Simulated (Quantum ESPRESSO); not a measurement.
# Projected density of states of magnetic AlFe3

Wanted: the exchange-split electronic structure of AlFe3.

Calculated with Quantum ESPRESSO 7.5; PBE; plane waves with GBRV 1.5 PBE potentials, no spin-orbit coupling.

## 1. The starting structure

It takes space group Fm-3m (No. 225, cubic). Conventional cell: a = 5.774 Å, b = 5.774 Å, c = 5.774 Å, α = 90.00°, β = 90.00°, γ = 90.00°. Nearest to Al lie 8 Fe at 2.50 Å. Nearest to Fe lie 8 Fe at 2.50 Å. Nearest to Fe lie 4 Al at 2.50 Å and 4 Fe at 2.50 Å. Farther neighbours are not listed.

The cell comes from Materials Project 2023-11-01, a database of computed structures, and need not be the stable phase.

## 2. Ground-state run

This state came out lowest in a comparison of starts that is told elsewhere.

pw.in

```
&CONTROL
  calculation = 'scf'
  prefix = 'pwscf'
  outdir = './tmp'
  pseudo_dir = './pseudo'
  disk_io = 'low'
/
&SYSTEM
  ibrav = 0
  celldm(1) = 8
  nat = 4
  ntyp = 2
  ecutwfc = 40
  ecutrho = 280
  nbnd = 43
  occupations = 'smearing'
  smearing = 'fd'
  degauss = 0.00367493
  nspin = 2
  starting_magnetization(1) = 0
  starting_magnetization(2) = 0.175
/
&ELECTRONS
  conv_thr = 8d-09
  electron_maxstep = 150
  mixing_beta = 0.3
/
ATOMIC_SPECIES
Al     26.9815 al_pbe_v1.uspp.F.UPF
Fe     55.8450 fe_pbe_v1.5.uspp.F.UPF
CELL_PARAMETERS alat
   0.0000000000000    0.6819884931537    0.6819884931537
   0.6819884931537    0.0000000000000    0.6819884931537
   0.6819884931537    0.6819884931537    0.0000000000000
ATOMIC_POSITIONS crystal
Al      0.0000000000    0.0000000000    0.0000000000
Fe      0.5000000000    0.5000000000    0.5000000000
Fe      0.2500000000    0.2500000000    0.2500000000
Fe      0.7500000000    0.7500000000    0.7500000000
K_POINTS automatic
8 8 8 0 0 0
```

Run with:

```sh
$ OMP_NUM_THREADS=1 mpirun -n 2 pw.x -nk 2 -in pw.in > pw.out
```

Log:

```text
Program PWSCF v.7.5 starts

     Message from routine setup:
     using ibrav=0 with symmetry is DISCOURAGED, use correct ibrav instead

     K-points division:     npool     =       2
     Subspace diagonalization in iterative solution of the eigenvalue problem:

     bravais-lattice index     =            0
     lattice parameter (alat)  =       8.0000  a.u.
     unit-cell volume          =     324.8113 (a.u.)^3
     number of atoms/cell      =            4
     number of atomic types    =            2
     number of electrons       =        51.00
     number of Kohn-Sham states=           43
     kinetic-energy cutoff     =      40.0000  Ry
     charge density cutoff     =     280.0000  Ry
     scf convergence threshold =      8.0E-09
     mixing beta               =       0.3000
     number of iterations used =            8  plain     mixing
     Exchange-correlation=  SLA  PW   PBX  PBC
                           (   1   4   3   4   0   0   0)

     celldm(1)=   8.000000  celldm(2)=   0.000000  celldm(3)=   0.000000
     celldm(4)=   0.000000  celldm(5)=   0.000000  celldm(6)=   0.000000

     crystal axes: (cart. coord. in units of alat)
               a(1) = (   0.000000   0.681988   0.681988 )
               a(2) = (   0.681988   0.000000   0.681988 )
               a(3) = (   0.681988   0.681988   0.000000 )

     reciprocal axes: (cart. coord. in units 2 pi/alat)
               b(1) = ( -0.733150  0.733150  0.733150 )
               b(2) = (  0.733150 -0.733150  0.733150 )
               b(3) = (  0.733150  0.733150 -0.733150 )

     PseudoPot. # 1 for Al read from file:
     al_pbe_v1.uspp.F.UPF
     Pseudo is Ultrasoft + core correction, Zval =  3.0

     PseudoPot. # 2 for Fe read from file:
     fe_pbe_v1.5.uspp.F.UPF
     Pseudo is Ultrasoft + core correction, Zval = 16.0

     atomic species   valence    mass     pseudopotential
     Al                3.00    26.98150     Al( 1.00)
     Fe               16.00    55.84500     Fe( 1.00)

     Starting magnetic structure
     atomic species   magnetization
     Al              0.000
     Fe              0.175

     48 Sym. Ops., with inversion, found

   Cartesian axes

     site n.     atom                  positions (alat units)
         1        Al     tau(   1) = (   0.0000000   0.0000000   0.0000000  )
         2        Fe     tau(   2) = (   0.6819885   0.6819885   0.6819885  )
         3        Fe     tau(   3) = (   0.3409942   0.3409942   0.3409942  )
         4        Fe     tau(   4) = (   1.0229827   1.0229827   1.0229827  )

     number of k points=    29  Fermi-Dirac smearing, width (Ry)=  0.0037
                       cart. coord. in units 2pi/alat
        k(    1) = (   0.0000000   0.0000000   0.0000000), wk =   0.0019531
        k(    2) = (   0.0916438   0.0916438  -0.0916438), wk =   0.0156250
        k(    3) = (   0.1832875   0.1832875  -0.1832875), wk =   0.0156250
        k(    4) = (   0.2749313   0.2749313  -0.2749313), wk =   0.0156250
        k(    5) = (  -0.3665751  -0.3665751   0.3665751), wk =   0.0078125
        [... 24 further k-points ...]

     Dense  grid:    25821 G-vectors     FFT dimensions: (  45,  45,  45)

     Smooth grid:    11017 G-vectors     FFT dimensions: (  32,  32,  32)

     Check: negative core charge=   -0.000046
     Generating pointlists ...
     new r_m :   0.2436 (alat units)  1.9490 (a.u.) for type    1
     new r_m :   0.2436 (alat units)  1.9490 (a.u.) for type    2

     Initial potential from superposition of free atoms

     starting charge      47.9975, renormalised to      51.0000
     Starting wfcs are   43 randomized atomic wfcs

     Self-consistent Calculation

     iteration #  1     ecut=    40.00 Ry     beta= 0.30
     Davidson diagonalization with overlap
     ethr =  1.00E-02,  avg # of iterations =  5.0

     total energy              =    -755.42393486 Ry
     estimated scf accuracy    <       9.08366280 Ry

     total magnetization       =     4.87 Bohr mag/cell
     absolute magnetization    =     5.10 Bohr mag/cell

     iteration #  2     ecut=    40.00 Ry     beta= 0.30
     Davidson diagonalization with overlap
     ethr =  1.00E-02,  avg # of iterations =  2.1

     total energy              =    -757.48174521 Ry
     estimated scf accuracy    <       2.05247588 Ry

     total magnetization       =     6.05 Bohr mag/cell
     absolute magnetization    =     6.45 Bohr mag/cell

     [... further iterations left out ...]

     iteration # 14     ecut=    40.00 Ry     beta= 0.30
     Davidson diagonalization with overlap
     ethr =  8.74E-11,  avg # of iterations =  1.6

     total energy              =    -757.80252178 Ry
     estimated scf accuracy    <       0.00000002 Ry

     total magnetization       =     6.15 Bohr mag/cell
     absolute magnetization    =     6.86 Bohr mag/cell

     iteration # 15     ecut=    40.00 Ry     beta= 0.30
     Davidson diagonalization with overlap
     ethr =  3.80E-11,  avg # of iterations =  1.5

     Magnetic moment per site  (integrated on atomic sphere of radius R)
     atom   1 (R=0.244)  charge=  1.2978  magn= -0.0919
     atom   2 (R=0.244)  charge= 14.4568  magn=  2.4530
     atom   3 (R=0.244)  charge= 14.5060  magn=  2.0027
     atom   4 (R=0.244)  charge= 14.5060  magn=  2.0027

     End of self-consistent calculation

     [... lines left out ...]
     the Fermi energy is    15.5294 ev

!    total energy              =    -757.80252180 Ry
     estimated scf accuracy    <          3.6E-10 Ry
     smearing contrib. (-TS)   =      -0.00230985 Ry
     internal energy E=F+TS    =    -757.80021195 Ry

     The total energy is F=E-TS. E is the sum of the following terms:
     one-electron contribution =    -431.37339424 Ry
     hartree contribution      =     242.20126730 Ry
     xc contribution           =     -92.06674844 Ry
     ewald contribution        =    -476.56133657 Ry

     total magnetization       =     6.15 Bohr mag/cell
     absolute magnetization    =     6.86 Bohr mag/cell

     convergence has been achieved in  15 iterations

=------------------------------------------------------------------------------=
   JOB DONE.
=------------------------------------------------------------------------------=
```

Wall time 24 s (2 MPI ranks of AMD EPYC 9R45, shared host); peak memory 0.27 GiB.

Spin moment in the atom's sphere by atom:

| atom | spin moment in the atom's sphere (μB) |
| --- | --- |
| Al1 | -0.09 |
| Fe2 | 2.45 |
| Fe3 | 2.00 |
| Fe4 | 2.00 |

This step gave:

```yaml
smearing_term_ts: 0.03143 eV
magnetization: 6.145 μB
absolute_magnetization: 6.855 μB
final_state: ferromagnetic
```

## 3. Projected density of states

projwfc.in

```
&PROJWFC
  prefix = 'pwscf'
  outdir = './tmp'
  filpdos = 'pdos'
  ngauss = 0
  degauss = 0.01
  DeltaE = 0.05
  Emin = 6.53
  Emax = 20.53
/
```

Run with:

```sh
$ OMP_NUM_THREADS=1 mpirun -n 2 projwfc.x -nk 2 -in projwfc.in > projwfc.out
```

Log:

```text
[banner, memory and clock lines left out]
Program PROJWFC v.7.5 starts

     [... lines left out ...]
     IMPORTANT: XC functional enforced from input :
     Exchange-correlation= PBE
                           (   1   4   3   4   0   0   0)
     Any further DFT definition will be discarded
     Please, verify this is what you really want

     G-vector sticks info

     Check: negative core charge=   -0.000046

     Gaussian broadening (read from input): ngauss,degauss=   0    0.010000

     Calling projwave ....

  Problem Sizes
  natomwfc =           43
  nbnd     =           43
  nkstot   =           58
  npwx     =         1411
  nkb      =           63

     Atomic states used for projection
     (read from pseudopotential files):

     state #   1: atom   1 (Al ), wfc  1 (l=0 m= 1)
     state #   2: atom   1 (Al ), wfc  2 (l=1 m= 1)
     state #   3: atom   1 (Al ), wfc  2 (l=1 m= 2)
     state #   4: atom   1 (Al ), wfc  2 (l=1 m= 3)
     state #   5: atom   2 (Fe ), wfc  1 (l=0 m= 1)
     state #   6: atom   2 (Fe ), wfc  2 (l=1 m= 1)
     state #   7: atom   2 (Fe ), wfc  2 (l=1 m= 2)
     state #   8: atom   2 (Fe ), wfc  2 (l=1 m= 3)
     state #   9: atom   2 (Fe ), wfc  3 (l=2 m= 1)
     state #  10: atom   2 (Fe ), wfc  3 (l=2 m= 2)
     state #  11: atom   2 (Fe ), wfc  3 (l=2 m= 3)
     state #  12: atom   2 (Fe ), wfc  3 (l=2 m= 4)
     state #  13: atom   2 (Fe ), wfc  3 (l=2 m= 5)
     state #  14: atom   2 (Fe ), wfc  4 (l=0 m= 1)
     state #  15: atom   2 (Fe ), wfc  5 (l=1 m= 1)
     state #  16: atom   2 (Fe ), wfc  5 (l=1 m= 2)
     state #  17: atom   2 (Fe ), wfc  5 (l=1 m= 3)
     state #  18: atom   3 (Fe ), wfc  1 (l=0 m= 1)
     state #  19: atom   3 (Fe ), wfc  2 (l=1 m= 1)
     state #  20: atom   3 (Fe ), wfc  2 (l=1 m= 2)
     state #  21: atom   3 (Fe ), wfc  2 (l=1 m= 3)
     state #  22: atom   3 (Fe ), wfc  3 (l=2 m= 1)
     state #  23: atom   3 (Fe ), wfc  3 (l=2 m= 2)
     state #  24: atom   3 (Fe ), wfc  3 (l=2 m= 3)
     state #  25: atom   3 (Fe ), wfc  3 (l=2 m= 4)
     state #  26: atom   3 (Fe ), wfc  3 (l=2 m= 5)
     state #  27: atom   3 (Fe ), wfc  4 (l=0 m= 1)
     state #  28: atom   3 (Fe ), wfc  5 (l=1 m= 1)
     state #  29: atom   3 (Fe ), wfc  5 (l=1 m= 2)
     state #  30: atom   3 (Fe ), wfc  5 (l=1 m= 3)
     state #  31: atom   4 (Fe ), wfc  1 (l=0 m= 1)
     state #  32: atom   4 (Fe ), wfc  2 (l=1 m= 1)
     state #  33: atom   4 (Fe ), wfc  2 (l=1 m= 2)
     state #  34: atom   4 (Fe ), wfc  2 (l=1 m= 3)
     state #  35: atom   4 (Fe ), wfc  3 (l=2 m= 1)
     state #  36: atom   4 (Fe ), wfc  3 (l=2 m= 2)
     state #  37: atom   4 (Fe ), wfc  3 (l=2 m= 3)
     state #  38: atom   4 (Fe ), wfc  3 (l=2 m= 4)
     state #  39: atom   4 (Fe ), wfc  3 (l=2 m= 5)
     state #  40: atom   4 (Fe ), wfc  4 (l=0 m= 1)
     state #  41: atom   4 (Fe ), wfc  5 (l=1 m= 1)
     state #  42: atom   4 (Fe ), wfc  5 (l=1 m= 2)
     state #  43: atom   4 (Fe ), wfc  5 (l=1 m= 3)

 [... projections of the bands left out ...]

Lowdin Charges:

     Atom #   1: total charge =   2.3592, s =  0.6264, p =  1.7328, d =  0.0000,
                 spin up      =   1.0756, s =  0.2972,
                 spin up      =   1.0756, p =  0.7785, pz=  0.2595, px=  0.2595, py=  0.2595,
                 spin up      =   1.0756, d =  0.0000, dz2=  0.0000, dxz=  0.0000, dyz=  0.0000, dx2-y2=  0.0000, dxy=  0.0000,
                 spin down    =   1.2835, s =  0.3292,
                 spin down    =   1.2835, p =  0.9543, pz=  0.3181, px=  0.3181, py=  0.3181,
                 spin down    =   1.2835, d =  0.0000, dz2=  0.0000, dxz=  0.0000, dyz=  0.0000, dx2-y2=  0.0000, dxy=  0.0000,
                 polarization =  -0.2079, s = -0.0321, p = -0.1758, d =  0.0000,
     Atom #   2: total charge =  16.0262, s =  2.4124, p =  7.2399, d =  6.3740,
                 spin up      =   9.2295, s =  1.1962,
                 spin up      =   9.2295, p =  3.5620, pz=  1.1873, px=  1.1873, py=  1.1873,
                 spin up      =   9.2295, d =  4.4713, dz2=  0.9444, dxz=  0.8608, dyz=  0.8608, dx2-y2=  0.9444, dxy=  0.8608,
                 spin down    =   6.7968, s =  1.2162,
                 spin down    =   6.7968, p =  3.6779, pz=  1.2260, px=  1.2260, py=  1.2260,
                 spin down    =   6.7968, d =  1.9027, dz2=  0.1909, dxz=  0.5069, dyz=  0.5069, dx2-y2=  0.1909, dxy=  0.5069,
                 polarization =   2.4327, s = -0.0200, p = -0.1159, d =  2.5686,
     Atom #   3: total charge =  16.1631, s =  2.3799, p =  7.2735, d =  6.5097,
                 spin up      =   9.0719, s =  1.1827,
                 spin up      =   9.0719, p =  3.5828, pz=  1.1943, px=  1.1943, py=  1.1943,
                 spin up      =   9.0719, d =  4.3064, dz2=  0.8491, dxz=  0.8694, dyz=  0.8694, dx2-y2=  0.8491, dxy=  0.8694,
                 spin down    =   7.0912, s =  1.1972,
                 spin down    =   7.0912, p =  3.6907, pz=  1.2302, px=  1.2302, py=  1.2302,
                 spin down    =   7.0912, d =  2.2033, dz2=  0.4008, dxz=  0.4672, dyz=  0.4672, dx2-y2=  0.4008, dxy=  0.4672,
                 polarization =   1.9807, s = -0.0145, p = -0.1079, d =  2.1031,
     Atom #   4: total charge =  16.1631, s =  2.3799, p =  7.2735, d =  6.5097,
                 spin up      =   9.0719, s =  1.1827,
                 spin up      =   9.0719, p =  3.5828, pz=  1.1943, px=  1.1943, py=  1.1943,
                 spin up      =   9.0719, d =  4.3064, dz2=  0.8491, dxz=  0.8694, dyz=  0.8694, dx2-y2=  0.8491, dxy=  0.8694,
                 spin down    =   7.0912, s =  1.1972,
                 spin down    =   7.0912, p =  3.6907, pz=  1.2302, px=  1.2302, py=  1.2302,
                 spin down    =   7.0912, d =  2.2033, dz2=  0.4008, dxz=  0.4672, dyz=  0.4672, dx2-y2=  0.4008, dxy=  0.4672,
                 polarization =   1.9807, s = -0.0145, p = -0.1079, d =  2.1031,
     Spilling Parameter:   0.0057
```

The job ended after 1.6 s (2 MPI ranks; peak memory 0.09 GiB).

The density of states has structure finer than the step of the table below, so its rows give means over 0.5 eV, whole bins alone (the curve runs from -9.00 to 5.05 eV). Peaks (eV: height): up -3.05: 5.31, -1.20: 5.83, -0.70: 5.94, 1.50: 1.25; down -2.60: 2.28, -1.30: 5.15, -0.20: 3.85, 1.55: 8.51; Al1 p up -5.20: 0.276, -4.50: 0.186, -4.05: 0.257, 1.50: 0.133; Al1 p down -4.80: 0.243, -3.40: 0.225, -2.60: 0.465, -2.00: 0.213; Fe2 d up -3.05: 2.36, -1.20: 2.72, -0.70: 1.6.

Gaussian broadening of 0.136 eV on the SCF mesh. Table of density of states by energy, zero at the Fermi level; means over each step; 7 of 8 lines; values in states/eV/cell:

| energy (eV) | up | down | Al1 p up | Al1 p down | Fe2 d up | Fe2 d down | Fe3 d up |
| --- | --- | --- | --- | --- | --- | --- | --- |
| -8.5 | 0.138 | 0.134 | 0.0161 | 0.0157 | 3.4e-4 | 2.0e-4 | 4.2e-4 |
| -8.0 | 0.262 | 0.258 | 0.0330 | 0.0325 | 0.00144 | 7.5e-4 | 0.00162 |
| -7.5 | 0.249 | 0.221 | 0.0293 | 0.0268 | 0.00347 | 0.00147 | 0.00369 |
| -7.0 | 0.420 | 0.416 | 0.0396 | 0.0421 | 0.00971 | 0.00425 | 0.0103 |
| -6.5 | 0.582 | 0.447 | 0.0226 | 0.0259 | 0.0406 | 0.0106 | 0.0327 |
| -6.0 | 0.216 | 0.351 | 0.0144 | 0.0141 | 0.0232 | 0.0169 | 0.0151 |
| -5.5 | 0.521 | 0.195 | 0.129 | 0.0566 | 0.0405 | 0.00577 | 0.0410 |
| -5.0 | 1.03 | 0.542 | 0.206 | 0.149 | 0.134 | 0.0205 | 0.133 |
| -4.5 | 1.03 | 0.707 | 0.156 | 0.167 | 0.235 | 0.0419 | 0.161 |
| -4.0 | 2.36 | 0.656 | 0.226 | 0.152 | 0.675 | 0.0518 | 0.464 |
| -3.5 | 2.98 | 0.819 | 0.169 | 0.155 | 0.856 | 0.0921 | 0.725 |
| -3.0 | 4.41 | 1.24 | 0.0913 | 0.189 | 1.91 | 0.174 | 1.00 |
| -2.5 | 2.97 | 1.90 | 0.0828 | 0.334 | 0.789 | 0.300 | 0.813 |
| -2.0 | 3.73 | 1.94 | 0.0739 | 0.176 | 0.375 | 0.349 | 1.46 |
| -1.5 | 4.64 | 3.49 | 0.0470 | 0.147 | 1.24 | 1.08 | 1.53 |
| -1.0 | 3.94 | 3.78 | 0.0419 | 0.0595 | 1.60 | 1.40 | 1.08 |
| -0.5 | 3.15 | 1.84 | 0.0326 | 0.0166 | 0.931 | 0.188 | 1.04 |
| 0.0 | 0.869 | 2.88 | 0.0542 | 0.0335 | 0.179 | 0.0848 | 0.236 |
| 0.5 | 0.920 | 1.93 | 0.0781 | 0.0135 | 0.143 | 0.122 | 0.217 |
| 1.0 | 0.554 | 1.55 | 0.0539 | 0.00655 | 0.0803 | 0.839 | 0.111 |
| 1.5 | 0.824 | 6.64 | 0.0891 | 0.0323 | 0.114 | 2.99 | 0.135 |
| 2.0 | 0.436 | 2.12 | 0.0603 | 0.0537 | 0.0489 | 0.692 | 0.0577 |
| 2.5 | 0.342 | 0.915 | 0.0428 | 0.0453 | 0.0378 | 0.218 | 0.0454 |
| 3.0 | 0.518 | 0.969 | 0.0834 | 0.0604 | 0.0511 | 0.213 | 0.0560 |
| 3.5 | 0.201 | 0.426 | 0.0376 | 0.0334 | 0.0166 | 0.0921 | 0.0189 |
| 4.0 | 0.157 | 0.671 | 0.0384 | 0.0656 | 0.0115 | 0.116 | 0.0117 |
| 4.5 | 0.664 | 0.292 | 0.0710 | 0.0385 | 0.0478 | 0.0474 | 0.0591 |

## 4. What came out

```json
{
 "state": "ferromagnetic",
 "largest moment in a sphere": "2.45 μB"
}
```

In words: The most distinct maxima of the density of states (up) lie at -3.05, -1.20, -0.70, 1.50 and 4.75 eV, the highest at -0.699 eV. These are Kohn–Sham states without spin–orbit coupling, on the mesh of the self-consistent run.

[Logs and program files are shortened in this print: banners, set-up blocks, solver, clock and traceback lines can be left out without a mark of their own.]

[Logs are printed without paths, hosts, clocks, repeated set-up lines and the standing remarks that a program may print on its own settings, such as how far it seeks lower states.]

[Hosts, paths, dates, database ids (printed as entryN), source tags and the programs' standing remarks are cut or masked in the printed files.]

[Where a cell is said to come from a database of computed structures, the database is the Materials Project.]
